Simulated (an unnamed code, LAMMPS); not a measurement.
**Molecular dynamics of glassy 63SiO2-14B2O3-11Na2O-11CaO (mol %) (111 atoms)**

Aim: follow glassy 63SiO2-14B2O3-11Na2O-11CaO (mol %) (111 atoms) for a short time with forces from DFT, then look at structure and electrons in the last frame.

Program: the unnamed code. Level of theory: Kohn-Sham DFT, LDA, PAW (set soft_2), plane waves. Results are calculated unless marked as measured.

## 1. Starting point

The cell holds 111 atoms: 22 Si, 10 B, 8 Na, 4 Ca and 67 O. Cell: a = 11.089 Å, b = 11.089 Å, c = 11.089 Å, α = 90.0°, β = 90.0°, γ = 90.0°. 111 atoms (22 Si, 10 B, 8 Na, 4 Ca, 67 O) placed at random at 2.33 g/cm³, melted at 3000 K for 20 ps at fixed volume with the Buckingham and Coulomb pair potential of Guillot and Sator (Geochim. Cosmochim. Acta 71, 1249 (2007)) with the boron terms of Wang et al. (J. Non-Cryst. Solids 498, 294 (2018)). Quenched from 3000 K to 300 K at 100 K/ps and fixed volume, held 10 ps at zero pressure.

Limits known from the start: The quench rate of 100 K/ps is many orders above laboratory rates, so the cell is likely richer in defects and strain than a real sample. The starting topology of bonds comes from the classical model, and needn't be the one that DFT or experiment would give. The Brillouin zone is sampled at Γ only, in a cell whose shortest periodic width is 11 Å.

## 2. Making the structure

A classical potential supplies the starting structure, since it reaches far longer times than DFT.

This step: classical MD, Buckingham and Coulomb pair potential of Guillot and Sator (Geochim. Cosmochim. Acta 71, 1249 (2007)) with the boron terms of Wang et al. (J. Non-Cryst. Solids 498, 294 (2018)) (LAMMPS 22 Jul 2025 - Update 4).

in.lmp

```
# melt-quench of Si22B10Na8Ca4O67
units metal
atom_style charge
boundary p p p
region box block 0 11.5178 0 11.5178 0 11.5178
create_box 5 box
mass 1 28.0850   # Si
mass 2 10.8100   # B
mass 3 22.9898   # Na
mass 4 40.0780   # Ca
mass 5 15.9990   # O
create_atoms 1 random 22 97816 NULL overlap 1.5 maxtry 2000
create_atoms 2 random 10 97823 NULL overlap 1.5 maxtry 2000
create_atoms 3 random 8 97830 NULL overlap 1.5 maxtry 2000
create_atoms 4 random 4 97837 NULL overlap 1.5 maxtry 2000
create_atoms 5 random 67 97844 NULL overlap 1.5 maxtry 2000
pair_style buck/coul/long 9.0
pair_coeff * * 0.0 1.0 0.0
pair_coeff 1 5 50306.10 0.161 46.2978   # Si-O
pair_coeff 2 5 206941.81 0.124 35.0018   # B-O
pair_coeff 3 5 120303.80 0.17 0   # Na-O
pair_coeff 4 5 155667.70 0.178 42.2597   # Ca-O
pair_coeff 5 5 9022.79 0.265 85.0921   # O-O
pair_coeff 2 2 484.40 0.35 0.0   # B-B
pair_coeff 1 2 337.70 0.29 0.0   # Si-B
set type 1 charge 1.89
set type 2 charge 1.4175
set type 3 charge 0.4725
set type 4 charge 0.945
set type 5 charge -0.945
kspace_style pppm 1.0e-4
neigh_modify delay 0 every 1 check yes
thermo_style custom step time temp pe press density
thermo_modify norm yes
# [... 17 lines left out ...]
fix md all nvt temp 3000 300 0.1
run 27000 post no
unfix md
thermo 3333
fix md all npt temp 300 300 0.1 iso 0 0 1
run 10000 post no
unfix md
write_dump all custom glass.dump id type xs ys zs modify sort id
```

The run is started by

```
$ lmp -in in.lmp -log none -nocite
```

Numbers of over 12 decimals in the logs are rounded to 6 here.

Output:

```text
LAMMPS (22 Jul 2025 - Update 4)
Created orthogonal box = (0 0 0) to (11.5178 11.5178 11.5178)
Created 22 atoms
Created 10 atoms
Created 8 atoms
Created 4 atoms
Created 67 atoms
PPPM initialization ...
  G vector (1/distance) = 0.33002151
  grid = 10 10 10
  estimated relative force accuracy = 5.5309723e-05
   Step          Time           Temp          PotEng         Press         Density
         0   0              0              4.1614738      1498562.9      2.3280214
       100   0.1            0             -10.25449      -14656.522      2.3280214
       113   0.113          0             -10.276502     -14108.925      2.3280214
Minimization stats:
  Stopping criterion = energy tolerance
  Energy initial, next-to-last, final =
      4.16147383176347  -10.2755645210953  -10.2765017988909
  Force two-norm initial, final = 524.8134 3.8270649
  Iterations, force evaluations = 113 180
[... 7 lines left out ...]
      3333   3.333          2979.281      -9.9780006      61854.509      2.3280214
      6666   6.666          2456.1559     -10.064093      16918.323      2.3280214
      9999   9.999          3173.5334     -10.036903      3540.9665      2.3280214
     13332   13.332         3575.5643     -10.013003      55375.656      2.3280214
     16665   16.665         3051.7156     -10.015057      51279.64       2.3280214
[... 2 lines left out ...]
   Step          Time           Temp          PotEng         Press         Density
[... 12 lines left out ...]
   Step          Time           Temp          PotEng         Press         Density
[... 1 line left out ...]
     49995   49.995         329.35662     -10.466476      3490.8173      2.5409815
     53328   53.328         342.01423     -10.465558      1146.7177      2.556359
     56661   56.661         289.77401     -10.467434      7033.6338      2.6182202
     58000   58             330.85287     -10.467321     -3781.9495      2.6085683
```

## 3. Single point at the start

The forces at the start show how far the geometry lies from a minimum of this functional.

input.yaml

```yaml
crystal:
  lattice:
    - [11.08914, 0.0, 0.0]
    - [0.0, 11.08914, 0.0]
    - [0.0, 0.0, 11.08914]
  atoms:
    - { symbol: Si, position: [0.23045, 0.48971, 0.83232] }
    - { symbol: Si, position: [0.7712, 0.15119, 0.6825] }
    - { symbol: Si, position: [0.32912, 0.96176, 0.31818] }
    - { symbol: Si, position: [0.18069, 0.7897, 0.65443] }
    - { symbol: Si, position: [0.42371, 0.89542, 0.96798] }
    - { symbol: Si, position: [0.94708, 0.13932, 0.45219] }
    - { symbol: Si, position: [0.61814, 0.89996, 0.55858] }
    - { symbol: Si, position: [0.71416, 0.04533, 0.34819] }
    - { symbol: Si, position: [0.38029, 0.29643, 0.39021] }
    - { symbol: Si, position: [0.24626, 0.69378, 0.25435] }
    - { symbol: Si, position: [0.47142, 0.53524, 0.72049] }
    - { symbol: Si, position: [0.02523, 0.02036, 0.15139] }
    - { symbol: Si, position: [0.07639, 0.35477, 0.63819] }
    - { symbol: Si, position: [0.10685, 0.26991, 0.30245] }
    - { symbol: Si, position: [0.80837, 0.56802, 0.81659] }
    - { symbol: Si, position: [0.05363, 0.70118, 0.89301] }
    - { symbol: Si, position: [0.84626, 0.29445, 0.91336] }
    - { symbol: Si, position: [0.34104, 0.30714, 0.03674] }
    - { symbol: Si, position: [0.60863, 0.3337, 0.05083] }
    - { symbol: Si, position: [0.49623, 0.25338, 0.65208] }
    - { symbol: Si, position: [0.10072, 0.57197, 0.47458] }
    - { symbol: Si, position: [0.67692, 0.64996, 0.57952] }
    - { symbol: B, position: [0.59504, 0.59237, 0.9509] }
    - { symbol: B, position: [0.24792, 0.06327, 0.06729] }
    - { symbol: B, position: [0.01905, 0.75586, 0.14807] }
    - { symbol: B, position: [0.37494, 0.48602, 0.23751] }
    - { symbol: B, position: [0.9162, 0.56672, 0.28792] }
    - { symbol: B, position: [0.16885, 0.00901, 0.51043] }
    - { symbol: B, position: [0.41366, 0.8451, 0.70997] }
    - { symbol: B, position: [0.47102, 0.72751, 0.12793] }
    - { symbol: B, position: [0.56388, 0.86174, 0.31742] }
    - { symbol: B, position: [0.60516, 0.25479, 0.28582] }
    - { symbol: Na, position: [0.67681, 0.83497, 0.8338] }
    - { symbol: Na, position: [0.66018, 0.5521, 0.24617] }
    - { symbol: Na, position: [0.21207, 0.12479, 0.78378] }
    - { symbol: Na, position: [0.74886, 0.82217, 0.05051] }
    - { symbol: Na, position: [0.48307, 0.0858, 0.13701] }
    - { symbol: Na, position: [0.97486, 0.0396, 0.86418] }
    - { symbol: Na, position: [0.87722, 0.81101, 0.38272] }
    - { symbol: Na, position: [0.38438, 0.65365, 0.47296] }
    - { symbol: Ca, position: [0.01099, 0.5059, 0.07315] }
    - { symbol: Ca, position: [0.59501, 0.10925, 0.88541] }
    - { symbol: Ca, position: [0.86627, 0.2449, 0.17689] }
    - { symbol: Ca, position: [0.81944, 0.40581, 0.44926] }
    - { symbol: O, position: [0.83912, 0.20377, 0.80083] }
    - { symbol: O, position: [0.72825, 0.26073, 0.99652] }
    - { symbol: O, position: [0.94229, 0.40155, 0.62588] }
    - { symbol: O, position: [0.4797, 0.22526, 0.30857] }
    - { symbol: O, position: [0.30855, 0.39284, 0.91735] }
    - { symbol: O, position: [0.05659, 0.0458, 0.45886] }
    - { symbol: O, position: [0.51989, 0.59363, 0.84402] }
    - { symbol: O, position: [0.43164, 0.17221, 0.75152] }
    - { symbol: O, position: [0.39039, 0.44619, 0.35507] }
    - { symbol: O, position: [0.14516, 0.44183, 0.52432] }
    - { symbol: O, position: [0.9889, 0.26899, 0.39655] }
    - { symbol: O, position: [0.32528, 0.78278, 0.6467] }
    - { symbol: O, position: [0.65876, 0.28885, 0.40077] }
    - { symbol: O, position: [0.12466, 0.40976, 0.76439] }
    - { symbol: O, position: [0.87026, 0.15496, 0.57724] }
    - { symbol: O, position: [0.56552, 0.81876, 0.44352] }
    - { symbol: O, position: [0.01447, 0.87923, 0.19648] }
    - { symbol: O, position: [0.56393, 0.92826, 0.99012] }
    - { symbol: O, position: [0.67081, 0.02322, 0.49253] }
    - { symbol: O, position: [0.25562, 0.19622, 0.06722] }
    - { symbol: O, position: [0.93702, 0.64178, 0.82431] }
    - { symbol: O, position: [0.732, 0.60579, 0.4492] }
    - { symbol: O, position: [0.82595, 0.43393, 0.86594] }
    - { symbol: O, position: [0.27892, 0.02381, 0.19168] }
    - { symbol: O, position: [0.09987, 0.3987, 0.23493] }
    - { symbol: O, position: [0.05909, 0.1487, 0.22466] }
    - { symbol: O, position: [0.27793, 0.81832, 0.31819] }
    - { symbol: O, position: [0.19046, 0.62111, 0.36779] }
    - { symbol: O, position: [0.47524, 0.95614, 0.31631] }
    - { symbol: O, position: [0.85332, 0.0754, 0.35877] }
    - { symbol: O, position: [0.11892, 0.67964, 0.57635] }
    - { symbol: O, position: [0.61828, 0.34722, 0.19323] }
    - { symbol: O, position: [0.96241, 0.30472, 0.99527] }
    - { symbol: O, position: [0.93881, 0.66625, 0.21249] }
    [... 27 atom lines left out ...]
    - { symbol: O, position: [0.70003, 0.79088, 0.60783] }
    - { symbol: O, position: [0.6673, 0.14297, 0.24414] }
    - { symbol: O, position: [0.27077, 0.02024, 0.43617] }
    - { symbol: O, position: [0.72588, 0.01465, 0.73438] }
    - { symbol: O, position: [0.33184, 0.0109, 0.98542] }
    - { symbol: O, position: [0.54629, 0.65991, 0.05207] }
kpoints:
  mp_grid: { grid: [1, 1, 1] }
hamiltonian:
  xc: lda
scf:
  occupations: { method: gaussian, width: 0.025 }
output:
  forces: true
```

The run is started by

```
$ dft run input.yaml --threads 4 --pin off --max-ram 8192MiB --backend cpu --events-out ev --progress --plain --runs-dir out
```

Output:

```text
Engine: dft, aarch64-unknown-linux-gnu
Pseudopotentials: kind: paw
Pseudopotential: Si, paw, valence charge 4, recommended cutoff 420 eV (normal), Si.paw
Pseudopotential: B, paw, valence charge 3, recommended cutoff 420 eV (normal), B.paw
Pseudopotential: Na, paw, valence charge 9, recommended cutoff 420 eV (normal), Na.paw
Pseudopotential: Ca, paw, valence charge 10, recommended cutoff 420 eV (normal), Ca.paw
Pseudopotential: O, paw, valence charge 6, recommended cutoff 420 eV (normal), O.paw
Functional definition: SPW92
  exchange = slater_x
  correlation = pw_c
Crystal: 111 atoms, lattice volume = 1363.621 Å³
Basis set: ecut = 420 eV, 26745 PW (Γ)
Bands: 427, of which v1, the nominal top of the filled ones, is band 316 counted from 1 (315 counted from 0)
Symmetry: 1 space group operations
Space group: P1 (ITA 1), of the structure as read, at distance tolerance 1.1e-4 Å
k-points: 1
Non-local potential: Si, projectors of the file, l = 0: 2, l = 1: 2, l = 2: 2
Non-local potential: B, projectors of the file, l = 0: 2, l = 1: 2, l = 2: 1
Non-local potential: Na, projectors of the file, l = 0: 3, l = 1: 2, l = 2: 1
Non-local potential: Ca, projectors of the file, l = 0: 3, l = 1: 2, l = 2: 2
Non-local potential: O, projectors of the file, l = 0: 2, l = 1: 2, l = 2: 1
PAW form: soft (Blöchl's): semilocal exchange-correlation on the pseudo side does not see the compensation charge
PAW frozen core: Si, regenerated for the run's functional, and the local potential with it (the file was generated under x = pbe(κ = 0.804, μ = 0.219515), c = pbe(β = 0.066725))
PAW frozen core: B, regenerated for the run's functional, and the local potential with it (the file was generated under x = pbe(κ = 0.804, μ = 0.219515), c = pbe(β = 0.066725))
PAW frozen core: Na, regenerated for the run's functional, and the local potential with it (the file was generated under x = pbe(κ = 0.804, μ = 0.219515), c = pbe(β = 0.066725))
PAW frozen core: Ca, regenerated for the run's functional, and the local potential with it (the file was generated under x = pbe(κ = 0.804, μ = 0.219515), c = pbe(β = 0.066725))
PAW frozen core: O, regenerated for the run's functional, and the local potential with it (the file was generated under x = pbe(κ = 0.804, μ = 0.219515), c = pbe(β = 0.066725))
PAW one-centre angular grid: Si, 110 points (default); XC on 64 Gauss nodes
PAW one-centre angular grid: B, 110 points (default); XC on 64 Gauss nodes
PAW one-centre angular grid: Na, 110 points (default); XC on 64 Gauss nodes
PAW one-centre angular grid: Ca, 110 points (default); XC on 64 Gauss nodes
PAW one-centre angular grid: O, 110 points (default); XC on 64 Gauss nodes
Initial density: superposition of atomic densities (neutral atoms: chi_scale 0, normalization atom), corrected by the library's trained network
Initial wavefunctions: pseudopotential atomic-orbital guess
Functional: x = slater, c = lda
SCF iter   1: F=—  HF=-71027.333825 eV  |F-HF|=—  |Δ(HF+E_count)|=         —  Δρ=1.35e-2  dr2=2.32e0  ethr=1.77e-3  ⟨swp⟩=7.0  Hψ=2065  notcnv=0  defer=83
preconditioner: auto → Resta (q_TF=auto, 2.400 Å⁻¹)  ε∞=3.2  [insulator: Δε(μ)=2.330 eV  Ē_g=16.710 eV  σ=0.025 eV  W_gap=1.00  n_scr=304 (ndim 8)  ℏωp=24.8 eV  f_vac=0.128  D(μ)=0.00/eV (n_scr^D=0)  ε∞_Penn≈3.2]
SCF iter   2: F=—  HF=-71026.650126 eV  |F-HF|=—  |Δ(HF+E_count)|=   6.84e-1  Δρ=3.84e-3  dr2=1.19e-1  ethr=3.68e-4  ⟨swp⟩=2.0  Hψ=697  notcnv=0  defer=106
SCF iter   3: F=—  HF=-71026.618762 eV  |F-HF|=—  |Δ(HF+E_count)|=   3.14e-2  Δρ=1.77e-3  dr2=4.02e-2  ethr=1.88e-5  ⟨swp⟩=2.0  Hψ=535  notcnv=0  defer=45
automatic band count: iteration 3 solves 366 bands in place of 427: the levels show a gap, and the empty bands left out lie too high to hold charge; the band table lists the bands solved (type scf.n_extra_bands for more)
SCF iter   4: F=—  HF=-71026.607882 eV  |F-HF|=—  |Δ(HF+E_count)|=   1.09e-2  Δρ=8.94e-4  dr2=1.02e-2  ethr=6.36e-6  ⟨swp⟩=2.0  Hψ=535  notcnv=0  defer=45
SCF iter   5: F=—  HF=-71026.605602 eV  |F-HF|=—  |Δ(HF+E_count)|=   2.28e-3  Δρ=2.17e-4  dr2=7.54e-4  ethr=1.62e-6  ⟨swp⟩=2.0  Hψ=537  notcnv=0  defer=45
SCF iter   6: F=—  HF=-71026.605546 eV  |F-HF|=—  |Δ(HF+E_count)|=   5.55e-5  Δρ=1.01e-4  dr2=1.39e-4  ethr=1.19e-7  ⟨swp⟩=2.0  Hψ=530  notcnv=0  defer=45
SCF iter   7: F=—  HF=-71026.605546 eV  |F-HF|=—  |Δ(HF+E_count)|=   1.89e-7  Δρ=4.45e-5  dr2=2.52e-5  ethr=2.20e-8  ⟨swp⟩=2.0  Hψ=537  notcnv=0  defer=45
SCF iter   8: F=—  HF=-71026.603056 eV  |F-HF|=—  |Δ(HF+E_count)|=   2.49e-3  Δρ=1.23e-5  dr2=2.48e-6  ethr=3.99e-9  ⟨swp⟩=2.0  Hψ=638  notcnv=0  defer=45
SCF iter   9: F=—  HF=-71026.603057 eV  |F-HF|=—  |Δ(HF+E_count)|=   6.09e-7  Δρ=7.61e-6  dr2=7.32e-7  ethr=3.93e-10  ⟨swp⟩=2.0  Hψ=610  notcnv=0  defer=45
SCF iter  10: F=-71026.603057 eV  HF=-71026.603057 eV  |F-HF|=7.45e-9  |Δ(HF+E_count)|=   1.23e-8  Δρ=2.14e-6  dr2=8.75e-8  ethr=1.58e-11  ⟨swp⟩=3.0  Hψ=1238  notcnv=0
SCF 1 converged in 10 iterations: F = -71026.603057 eV  dr2 = 8.75e-8
  greatest PAW one-centre occupation: 0.999 electrons in one spin orbital (limit 2), on the Na atom at site 36 (counted from 0), in its partial waves of l = 0
SCF converged after 10 iterations
Free energy (F): -71026.603057 eV
Harris-Foulkes:  -71026.603057 eV  (|F-HF|=7.45e-9)
Internal energy: -71026.603057 eV  (E = F + TS)
E sigma→0 (E₀):  -71026.603057 eV
Fermi energy:    6.003561 eV
--- Per-component energies (eV) ---
  E_band       = -4264.542001
  E_kinetic    = 15362.022392
  E_local      = -46676.217039  (includes V_loc(G=0)·N_el)
  E_nonlocal   = 5214.997650
  E_hartree    = 16904.048475
  E_xc         = -7240.130458
  E_vxc        = -8759.137797  (∫ρ·V_xc dr)
  E_paw        = -26559.207625  (= ΣΔE_a)
  E_vpaw       = -3214.467409  (= ΣTr[D̂ρ^β])
  E_aug_tail   = 0.173966  (compensation charges beyond the density's cutoff)
  E_ewald      = -28043.357559
  E_core_change = 11.067142  (= ΣΔE_core)
  E_smearing   = -0.000000  (= −TS)
  E_closure    = -0.000000  (closes the sum)
  Σ components = -71026.603057   (vs F -71026.603057, Δ=0.00e0)
--- Forces (eV/Å), atoms counted from 1 ---
  atom   1  Si    -0.54979155    -2.53931973    -0.70661469
  atom   2  Si    -2.85687339    -2.03223845    -0.62286866
  atom   3  Si    -0.19470094    -1.12762187    -3.01244151
  atom   4  Si    -1.60001880    -0.67611776     0.20588300
  atom   5  Si    -0.73787772    -0.40536239     2.01669039
  atom   6  Si     0.12766921    -0.35899381     2.03626986
  atom   7  Si    -1.74942132     0.43974863    -1.99396314
  atom   8  Si    -2.71252323    -0.26729659    -0.22690125
  atom   9  Si     0.80089540    -0.37463060    -0.71935578
  atom  10  Si    -1.62783975     0.31149819     0.64134092
  atom  11  Si     0.99446134    -1.32849919     2.20783660
  atom  12  Si    -2.11394139     0.02338751    -2.44247518
  atom  13  Si     0.29995729    -0.09752164    -2.14325620
  atom  14  Si     1.65132583     1.94090457    -1.37780033
[...]
atom 110  O      1.39699778    -0.34317376    -1.78670523
  atom 111  O      0.07080871     0.77953785     0.53246824
  max |Σ_I F_I| component: 2.52e-4 eV/Å
```

The job ended after 16 s (4 threads of Arm Neoverse V1, shared host; peak memory 1.9 GiB).

Reading the cycles: dr2 is the Hartree energy of the density residual (eV), the measure of convergence; HF is the Harris–Foulkes estimate of the energy, which meets the free energy F at convergence.

Read from the output:

```yaml
free_energy: -71026.6031 eV
free_energy_per_atom: -639.8793 eV/atom
scf_cycles: 10
r_m_s_force_component: 1.055 eV/Å
longest_force: 3.946 eV/Å
fermi_energy: 6.004 eV
```

The r.m.s. force component of 1.1 eV/Å sets the starting point.

Length of the force by element:

```csv
element,coordination,atoms,mean length of the force (eV/Å),spread,least,most
B,all,10,2.29,0.674,1.19,3.95
Ca,all,4,1.46,0.504,0.672,2.00
Na,all,8,0.840,0.395,0.237,1.39
O,all,67,1.33,0.668,0.191,3.18
Si,all,22,2.47,0.811,0.466,3.89
```

(Continued in part 2 of 3.)

[Logs are printed without paths, hosts, clocks, repeated set-up lines and the standing remarks that a program may print on its own settings, such as how far it seeks lower states.]

[Hosts, paths, dates, database ids (printed as entryN), source tags and the programs' standing remarks are cut or masked in the printed files.]
